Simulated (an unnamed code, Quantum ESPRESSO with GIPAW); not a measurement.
**CSO: from the crystal structure to its NMR spectrum**

Aim: the magnetic shielding tensor of every site in CSO and the field gradients at its nuclei.

Method: DFT, PBEsol, plane-wave PAW (pslibrary 1.0.0 recipes), scalar-relativistic, GIPAW; a patched development version of the program, in Quantum ESPRESSO with GIPAW 8.0dev (patched build).

This is a report of a sequence of runs, with most program output left out.

### 1. The structure

It takes space group R3m (No. 160, trigonal). The conventional cell has a = 6.588 Å, b = 6.588 Å, c = 6.071 Å, α = 90.00°, β = 90.00°, γ = 120.00°. Nearest to S lie 1 C at 1.56 Å. O has 1 C at 1.17 Å nearest. Nearest to C lie 1 O at 1.17 Å and 1 S at 1.56 Å. Farther neighbours and most contacts between anions are not listed.

The cell is a computed entry of the Materials Project; it need not be the form that is stable at ambient conditions.

This structure had its atoms relaxed beforehand (DFT, PBEsol, plane-wave PAW (pslibrary 1.0.0 recipes), Quantum ESPRESSO with GIPAW), starting from the database entry, since shieldings follow bond lengths closely.

### 2. Self-consistent run

First the ground state. The response equations take the occupied wavefunctions as exact, so conv_thr is set much tighter than for an energy. No empty states are asked for: the response is solved without them. The mesh has a spacing of 0.38 Å⁻¹ at most. The PAW files were made with ld1.x from the pslibrary 1.0.0 recipes, with GIPAW reconstruction switched on.

scf.in reads:

```
&control
  calculation = 'scf'
  prefix = 'x'
  outdir = './tmp/'
  pseudo_dir = './'
/
&system
  ibrav = 0
  nat = 3
  ntyp = 3
  ecutwfc = 55
  ecutrho = 330
  nbnd = 8
/
&electrons
  conv_thr = 1.0d-10
  mixing_beta = 0.7
  electron_maxstep = 100
/
ATOMIC_SPECIES
  S 32.060 S.pbesol-n-kjpaw_psl.1.0.0-gipaw.UPF
  O 15.999 O.pbesol-n-kjpaw_psl.1.0.0-gipaw.UPF
  C 12.011 C.pbesol-n-kjpaw_psl.1.0.0-gipaw.UPF
CELL_PARAMETERS angstrom
  3.29398903 1.90178545 2.02351958
  -3.29398903 1.90178545 2.02351958
  0.00000000 -3.80357090 2.02351958
ATOMIC_POSITIONS crystal
  S 0.54085709 0.54085709 0.54085709
  O 0.99113816 0.99113816 0.99113816
  C 0.79820475 0.79820475 0.79820475
K_POINTS automatic
  4 4 4 0 0 0
```

The run is started by

```bash
$ mpirun -np 4 pw.x -nk 4 -in scf.in > scf.out
```

Hardware: 4 MPI ranks of Intel Xeon Platinum 8259CL at 2.50GHz (Skylake/Cascade Lake), shared host.

It converged in 45 cycles to an estimated accuracy of 9e-11 Ry, on 13 irreducible k-points.

### 3. GIPAW: job nmr

The job finds the current that a weak uniform field induces (applied as a long wave, q_gipaw) and the field that this current makes at each nucleus. On atoms with p or d valence electrons much of the paramagnetic part arises close to the nucleus, where the PAW partial waves rebuild the true states. pawproj makes the reconstruction use the PAW data sets' own projectors.

nmr.in reads:

```
&inputgipaw
  job = 'nmr'
  prefix = 'x'
  tmp_dir = './tmp/'
  restart_mode = 'from_scratch'
  verbosity = 'low'
  q_gipaw = 0.01
  spline_ps = .true.
  conv_threshold = 1.0d-11
  use_nmr_macroscopic_shape = .false.
  pawproj(1) = .true.
  pawproj(2) = .true.
  pawproj(3) = .true.
/
```

The run is started by

```bash
$ mpirun -np 4 gipaw.x -in nmr.in > nmr.out
```

Hardware: 4 MPI ranks.

The f-sum rule is met to 7.0e-4 of 16.3 (0.004 %). Converged shieldings require that this miss be small, but a small miss does not prove them. gipaw.x warns that with these symmetry operations the susceptibility and the shape term are unreliable; the other terms are not touched.

From the symmetric part of each tensor, with principal values σ11 ≤ σ22 ≤ σ33: σ_iso is their mean, the span is σ33 − σ11 and the skew 3(σ_iso − σ22)/span. (gipaw.x prints an anisotropy in another convention.)

```csv
site,atom no.,atoms in cell,σ_iso (ppm),span (ppm),skew
S,1,1,722.2,451.3,1.00
O,2,1,52.4,501.7,1.00
C,3,1,10.3,392.9,1.00
```

The macroscopic shape term is switched off. For a spherical sample the valence susceptibility of this run would add about 7 ppm to every site, a rough estimate, since the susceptibility converges slowly and lacks part of the PAW terms, above all in hexagonal and trigonal cells. Differences within the crystal don't depend on it, but shieldings of different compounds can't be compared to better than a few ppm without it.

An axis of order three or more runs through S, O and C, so two principal values coincide and the skew is ±1. In this run the largest span is that of O (site symmetry 3m), with principal values -114.8, -114.8 and 386.9 ppm. On S the most shielded direction lies along its short bond to C: a field along the bond can't mix the bonding orbital with those across it, so the paramagnetic term is smallest there. On O the most shielded direction lies along its short bond to C: a field along the bond can't mix the bonding orbital with those across it, so the paramagnetic term is smallest there.

How the isotropic values are made up (ppm). The core part is that of the free atom's core; bare is the current of the smooth valence states; the last two are what the PAW spheres add to the diamagnetic and the paramagnetic current:

```csv
site,core,bare,"reconstruction, dia","reconstruction, para"
S,978.8,50.7,-5.6,-301.8
O,270.5,13.0,17.1,-248.2
C,200.0,-67.8,4.5,-126.3
```

### 4. Quadrupolar couplings

17O and 33S have a quadrupole moment, which couples to the field gradient and broadens the lines. The gradient is a property of the ground-state density and needs no response; it is taken from a second code that counts the whole PAW charge. C_Q = eQV_zz/h, with Q = -0.02558 barn for 17O, -0.0694 barn for 33S.

This step: DFT, PBEsol, plane-wave PAW, default files (PAW set soft_2), scalar-relativistic, field gradients (unnamed code), on the same atoms.

input.yaml reads:

```yaml
crystal:
  lattice:
    - [3.2939890256, 1.9017854506, 2.0235195782]
    - [-3.2939890256, 1.9017854506, 2.0235195782]
    - [0.0, -3.8035709013, 2.0235195782]
  atoms:
    - { symbol: S, position: [0.5408570852, 0.5408570852, 0.5408570852] }
    - { symbol: O, position: [0.9911381607, 0.9911381607, 0.9911381607] }
    - { symbol: C, position: [0.798204754, 0.798204754, 0.798204754] }
kpoints:
  mp_grid: { grid: [4, 4, 4] }
scf:
  occupations: { method: fixed }
hamiltonian:
  xc: pbesol
  pseudopotentials: { kind: paw, frozen_core: stored }
output:
  forces: false
  stress: false
  efg: { quadrupole_moments_barn: { S: -0.0694, O: -0.02558 } }
```

The run is started by

```bash
$ dft run input.yaml --threads 4 --pin off --max-ram 8192MiB --backend cpu --events-out ev --progress --plain --runs-dir out
```

Wall time 0.56 s (4 threads); peak memory 0.35 GiB.

The coupling of 33S on S (spin 3/2, C_Q -26.30 MHz) is strong: ν_Q = 3C_Q/[2I(2I−1)] reaches 43 % of the Zeeman splitting at 9.4 T. Second-order theory fails there; such lines are recorded static at high field, or by NQR.

### 5. Sites, surroundings and shifts

A shielding is counted from the bare nucleus and a shift from a reference compound, with the opposite sign. Here the reference is a mean over several measured solids, with the slope held at one.

To turn shieldings into shifts, lines fitted to measured solids are used. 13C: δ = (162.2 − σ), zero at TMS, fitted to 6 measured values, from C, KHCO3, Li2CO3, MgCO3, Na2CO3 and SiC, with a scatter of 0.77 ppm r.m.s., on σ without the shape term. Kinds of site that fitted badly were split off after the misses were seen, so the scatter is that of the points kept.

Covalently bonded atoms count as neighbours within 1.18 times the sum of their radii. Otherwise a cation's neighbours lie within 1.2 times its shortest bond (1.3 for large cations, each anion's radius taken off where they differ), and an anion's are the cations that count it.

```csv
site,atom no.,atoms in cell,surroundings,bonds (Å),δ_iso (ppm),C_Q (MHz),η_Q
S,1,1,bound to C,1.562,-,-26.3,0.00
O,2,1,bound to C,1.171,-,-2.26,0.00
C,3,1,COS,1.17 to 1.56,151.9,-,-
```

Simulated spectrum: 13C static powder, 7.05 T (75.5 MHz), lines broadened by 7.9 ppm; rigid lattice, with dipolar and J couplings left out.

δ (ppm), intensity and a bar:
```
      330       0.00 
      315       0.00 
      300       0.01 
      285       0.60 ##################
      280       1.00 ##############################
      271       0.57 #################
      256       0.38 ###########
      240       0.30 #########
      227       0.26 ########
      211       0.23 #######
      196       0.21 ######
      182       0.19 ######
      167       0.18 #####
      152       0.17 #####
      137       0.16 #####
      123       0.15 #####
      108       0.15 ####
       93       0.14 ####
       79       0.14 ####
       64       0.13 ####
       49       0.13 ####
       35       0.12 ####
       20       0.12 ####
        4       0.12 ###
      -11       0.11 ###
      -25       0.11 ###
      -40       0.11 ###
      -55       0.11 ###
      -69       0.10 ###
      -84       0.10 ###
      -99       0.10 ###
     -113       0.02 #
     -128       0.00 
     -143       0.00 
     -157       0.00
```

Most prominent maxima (ppm: height): 280: 1.00.

Simulated spectrum: 17O static powder, 14.1 T (81.4 MHz), central transition to second order, lines broadened by 10 ppm; the axis counts ppm from the isotropic position of O, as −Δσ; rigid lattice, with dipolar and J couplings and satellite transitions left out.

offset (ppm), intensity and a bar:
```
      237       0.00 
      218       0.00 
      198       0.01 
      178       0.60 ##################
      172       1.00 ##############################
      160       0.57 #################
      141       0.38 ###########
      121       0.31 #########
      103       0.26 ########
       83       0.24 #######
       63       0.22 ######
       45       0.20 ######
       26       0.19 ######
        6       0.18 #####
      -14       0.17 #####
      -32       0.16 #####
      -51       0.16 #####
      -71       0.15 #####
      -89       0.15 ####
     -109       0.15 ####
     -128       0.14 ####
     -146       0.14 ####
     -166       0.14 ####
     -186       0.13 ####
     -205       0.13 ####
     -223       0.13 ####
     -243       0.13 ####
     -263       0.13 ####
     -281       0.13 ####
     -301       0.12 ####
     -320       0.12 ####
     -338       0.03 #
     -358       0.00 
     -378       0.00 
     -396       0.00
```

Most prominent maxima (ppm: height): 172: 1.00.

### 6. Result

Each row names what was changed: another mesh tests the sampling of the zone; another functional shows how far the paramagnetic term hangs on the exchange-correlation form; another cutoff tests the basis; another file of one element tests how much hangs on the way the file is built.

Changes of σ_iso (ppm) against the run above (PBEsol, cutoffs 55 and 330 Ry, mesh 4×4×4). A run is marked as doubtful where the f-sum miss passes 0.015 electrons, or that much for each three atoms in larger cells (with Tl, Pb, Hg, Bi or Sn a third of that, or a mesh spacing over 0.26 Å⁻¹), or where the susceptibility is unphysically large.

```csv
run,f-sum miss,S,O,C
mesh 6×6×6,6.0e-4,+0.0,+0.0,+0.0
Wu-Cohen,7.0e-4,-3.8,-1.7,-1.4
cutoffs 35 and 330 Ry (marked),0.032,-0.0,+5.0,-2.8
file S.pbesol-nl-kjpaw,0.0011,+0.8,-1.0,-0.2
LDA,7.0e-4,-9.0,-3.2,-5.5
```

The largest move is -9.0 ppm, on S, from LDA.

### 7. A bad input

For contrast, the same job on a spoilt input.

Changes to scf.in since step 2:

```diff
@@ -15,3 +15,3 @@
 &electrons
-  conv_thr = 1.0d-10
+  conv_thr = 1.0d-04
   mixing_beta = 0.7
```

The run is started by

```bash
$ mpirun -np 4 pw.x -nk 4 -in scf.in > scf.out
```

This SCF reached its threshold; then the response:

nmr.in is that of step 3.

The run is started by

```bash
$ mpirun -np 4 gipaw.x -in nmr.in > nmr.out
```

The run ends without an error, but the fault (a loose SCF threshold) moves σ_iso of O by -9.8 ppm (both without the shape term); the f-sum rule is missed by 0.029 electrons. Its numbers are not to be used. Errors of the ground-state wavefunctions pass into the induced current.

### 8. Summary of results

| Quantity | Value |
| --- | --- |
| 13C shift | 151.9 ppm |
| 17O shielding without shape term | 52.4 ppm |
| 17O size of C_Q | 2.26 MHz |
| 33S shielding without shape term | 722.2 ppm |
| 33S size of C_Q | 26.30 MHz |

What this shows: 13C has one site (COS), with isotropic shift 151.9 ppm. Going to mesh 6×6×6 changes no isotropic shielding by more than 0.04 ppm, so the main run is converged in that respect. A higher cutoff was not carried through on these files. The largest change with the functional is 9.0 ppm in absolute shielding; part of that drops out once each functional has its own reference line. In PBE checks against another PAW code, field gradients made this way came out (cores as stored) 4 to 9 % larger on O (three silicas and corundum) and 6 % smaller on Al (corundum alone). This build of gipaw.x prints that it is not audited and that its numbers are no references by themselves. It also reports spline_ps as false although the input sets it; why was not traced. The field gradients use PAW files made for PBE. pw.x warned of eigenvalues not converged in some cycles of 1 ground-state run, which then met the threshold.

[Logs are printed without paths, hosts, clocks, repeated set-up lines and the standing remarks that a program may print on its own settings, such as how far it seeks lower states.]

[Hosts, paths, dates, database ids (printed as entryN), source tags and the programs' standing remarks are cut or masked in the printed files.]

[Where no reference line passes its bar on scatter, no shift is given, so a measured shift of this compound may stand uncompared.]
